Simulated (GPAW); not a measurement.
**TlBr (Pm-3m): G0W0 on several meshes in GPAW**

Aim: the GW shift of TlBr (Pm-3m) against the k mesh.

Method: PBE and many-body steps on it, plane waves, in GPAW 26.7.0.

Report form: the programs' logs are mostly left out.

### 1. Starting point

It takes space group Pm-3m (No. 221, cubic). The conventional cell has a = 3.980 Å, b = 3.980 Å, c = 3.980 Å, α = 90.00°, β = 90.00°, γ = 90.00°. Tl has 8 Br at 3.45 Å nearest. Nearest to Br lie 8 Tl at 3.45 Å. Farther neighbours and most contacts between anions are not listed.

Coordinates:

```xyz
2
Lattice="3.9800 0.0000 0.0000 0.0000 3.9800 0.0000 0.0000 0.0000 3.9800" Properties=species:S:1:pos:R:3 pbc="T T T"
Tl    0.0000    0.0000    0.0000
Br    1.9900    1.9900    1.9900
```

The cell and positions come from the Crystallography Open Database and are kept as given unless a step says otherwise. Spin-orbit coupling is left out unless a step names it.

### 2. Empty states on the mesh, 4×4×4 mesh, 947 bands

This step: GPAW 26.7.0; DFT, PBE, plane waves, PAW.

The sums over transitions need many empty states on a uniform mesh; this step solves for them.

Contents of run.py:

```python
import json
import numpy as np
from gpaw.mpi import world
from gpaw import GPAW

calc = GPAW('gs.gpw').fixed_density(kpts={'size': (4, 4, 4), 'gamma': True},
    parallel={'domain': 1, 'band': 1},
    txt='nscf.txt')
calc.diagonalize_full_hamiltonian(nbands=947)
calc.write('full.gpw', mode='all')
res = {}
kpts = calc.get_ibz_k_points()
res['kpts'] = kpts
res['eigenvalues'] = [calc.get_eigenvalues(kpt=k) for k in range(len(kpts))]
res['n_electrons'] = calc.get_number_of_electrons()

if world.rank == 0:
    with open('result.json', 'w') as f:
        json.dump(res, f, default=lambda x: x.tolist())
```

Run with:

```bash
mpirun -n 4 gpaw python run.py
```

Wall time 15 s (4 MPI ranks of Arm Neoverse V2, shared host); peak memory 1.3 GiB.

This step gave:

- gap: 1.811 eV
- k of the valence top: 0.5, 0, 0
- k of the conduction bottom: 0.5, 0, 0
- least direct gap: 1.811 eV
- k points computed: 10
- lowest point of the top converged band, above the valence top: 339.4476 eV

On this mesh the gap is 1.811 eV.

### 3. 4×4×4

G0W0 replaces the xc potential by the self-energy, built once from these orbitals. Only a window of levels is corrected, while the sums run over the empty bands that the input names.

This step: G0W0 on PBE, plane waves, PAW.

Contents of run.py:

```python
import json
import numpy as np
from gpaw.mpi import world
from gpaw.response.g0w0 import G0W0

gw = G0W0('full.gpw',
    filename='gw',
    kpts=[0, 4],
    bands=(8, 12),
    ecut=105,
    nbands=154,
    integrate_gamma='WS',
    ppa=True)
gw.calculate()
res = {mode: {k: v for k, v in r.items() if k != 'sigma_eskwn'}
       for mode, r in gw.all_results.items()}

if world.rank == 0:
    with open('result.json', 'w') as f:
        json.dump(res, f, default=lambda x: x.tolist())
```

Run with:

```bash
mpirun -n 4 gpaw python run.py
```

It took 29 s on 4 MPI ranks; peak memory 1.2 GiB; 1.9 min of CPU time.

This step gave:

- G0W0 gap on the points computed: 2.706 eV
- least direct G0W0 gap on the computed points: 2.706 eV
- Z at the valence top: 0.8001
- Z at the conduction bottom: 0.8276
- starting gap on the mesh: 1.811 eV
- k of the valence top: 0.5, 0, 0
- k of the conduction bottom: 0.5, 0, 0

The gap on the mesh goes from 1.81 eV to 2.71 eV, a correction of +0.89 eV.

### 4. Empty states on the mesh, 6×6×6 mesh, 164 bands

This step: DFT, PBE, plane waves, PAW.

Contents of run.py:

```python
import json
import numpy as np
from gpaw.mpi import world
from gpaw import GPAW

calc = GPAW('gs.gpw').fixed_density(kpts={'size': (6, 6, 6), 'gamma': True},
    parallel={'domain': 1, 'band': 1},
    txt='nscf.txt')
calc.diagonalize_full_hamiltonian(nbands=164)
calc.write('full.gpw', mode='all')
res = {}
kpts = calc.get_ibz_k_points()
res['kpts'] = kpts
res['eigenvalues'] = [calc.get_eigenvalues(kpt=k) for k in range(len(kpts))]
res['n_electrons'] = calc.get_number_of_electrons()

if world.rank == 0:
    with open('result.json', 'w') as f:
        json.dump(res, f, default=lambda x: x.tolist())
```

Run with:

```bash
mpirun -n 4 gpaw python run.py
```

The job ended after 15 s (4 MPI ranks; peak memory 1.5 GiB).

Numbers from this step:

- gap: 1.811 eV
- k of the valence top: 0.5, 0, 0
- k of the conduction bottom: 0.5, 0, 0
- least direct gap: 1.811 eV
- k points computed: 20
- lowest point of the top converged band, above the valence top: 94.3706 eV

On this mesh the gap is 1.811 eV.

### 5. 6×6×6

This step: G0W0 on PBE, plane waves, PAW.

Contents of run.py:

```python
import json
import numpy as np
from gpaw.mpi import world
from gpaw.response.g0w0 import G0W0

gw = G0W0('full.gpw',
    filename='gw',
    kpts=[0, 10],
    bands=(8, 12),
    ecut=105,
    nbands=154,
    integrate_gamma='WS',
    ppa=True)
gw.calculate()
res = {mode: {k: v for k, v in r.items() if k != 'sigma_eskwn'}
       for mode, r in gw.all_results.items()}

if world.rank == 0:
    with open('result.json', 'w') as f:
        json.dump(res, f, default=lambda x: x.tolist())
```

Run with:

```bash
mpirun -n 4 gpaw python run.py
```

Run time: 1.8 min. Hardware: 4 MPI ranks; peak memory 1.3 GiB.

This step gave:

```
G0W0 gap on the points computed              : 2.720 eV
least direct G0W0 gap on the computed points : 2.720 eV
Z at the valence top                         : 0.8010
Z at the conduction bottom                   : 0.8300
starting gap on the mesh                     : 1.811 eV
k of the valence top                         : 0.5, 0, 0
k of the conduction bottom                   : 0.5, 0, 0
```

Against G0W0 in GPAW (4×4×4 mesh, 154 bands, screening to 105 eV, Godby-Needs plasmon pole), the gap moves by +0.015 eV.

### 6. The runs together

Times are wall times on 4 MPI ranks of Arm Neoverse V2, shared host, good to a factor of about two.

| run | mesh | bands | screening cutoff (eV) | DFT gap (eV) | gap on the mesh (eV) | direct (eV) | time |
| --- | --- | --- | --- | --- | --- | --- | --- |
| 4×4×4 | 4×4×4 | 154 | 105 | 1.811 | 2.706 | 2.706 | 29 s |
| 6×6×6 | 6×6×6 | 154 | 105 | 1.811 | 2.720 | 2.720 | 1.8 min |

### 7. Outcome

```yaml
4x4x4: 2.706 eV
6x6x6: 2.720 eV
known_limits: not at the basis limit; no spin-orbit coupling; coarse k mesh
```

6×6×6: +0.015 eV against 4×4×4. Bands and cutoff are finite, so the gap is not at the basis limit. The miss can reach some tenths of an eV and take either sign; the mesh is an error of its own. These stock PAW sets were not made for GW; the filled d or f shell of Br lies in the frozen core, which bears on start and correction. In the G0W0 runs levels were corrected at 2 k points alone, so a gap called «on the mesh» is the least over those, and an edge elsewhere would be missed. The 4×4×4 mesh is coarse for this cell, which bears on the long-range parts of exchange and screening. Where an edge is built on 6p states of lead, bismuth or thallium, scalar-relativistic gaps usually stand too wide, by a few tenths to over one eV. The many-body steps are scalar-relativistic: spin-orbit coupling is not in them.

[Paths, hosts, dates, memory and timing lines, banners, echoed tables and standing remarks are left out of the program output.]

[Logs are printed without paths, hosts, clocks, repeated set-up lines and the standing remarks that a program may print on its own settings, such as how far it seeks lower states.]

[Runs of the session that timed out or met a known fault of the program may be left out.]

[Hosts, paths, dates, database ids (printed as entryN), source tags and the programs' standing remarks are cut or masked in the printed files.]
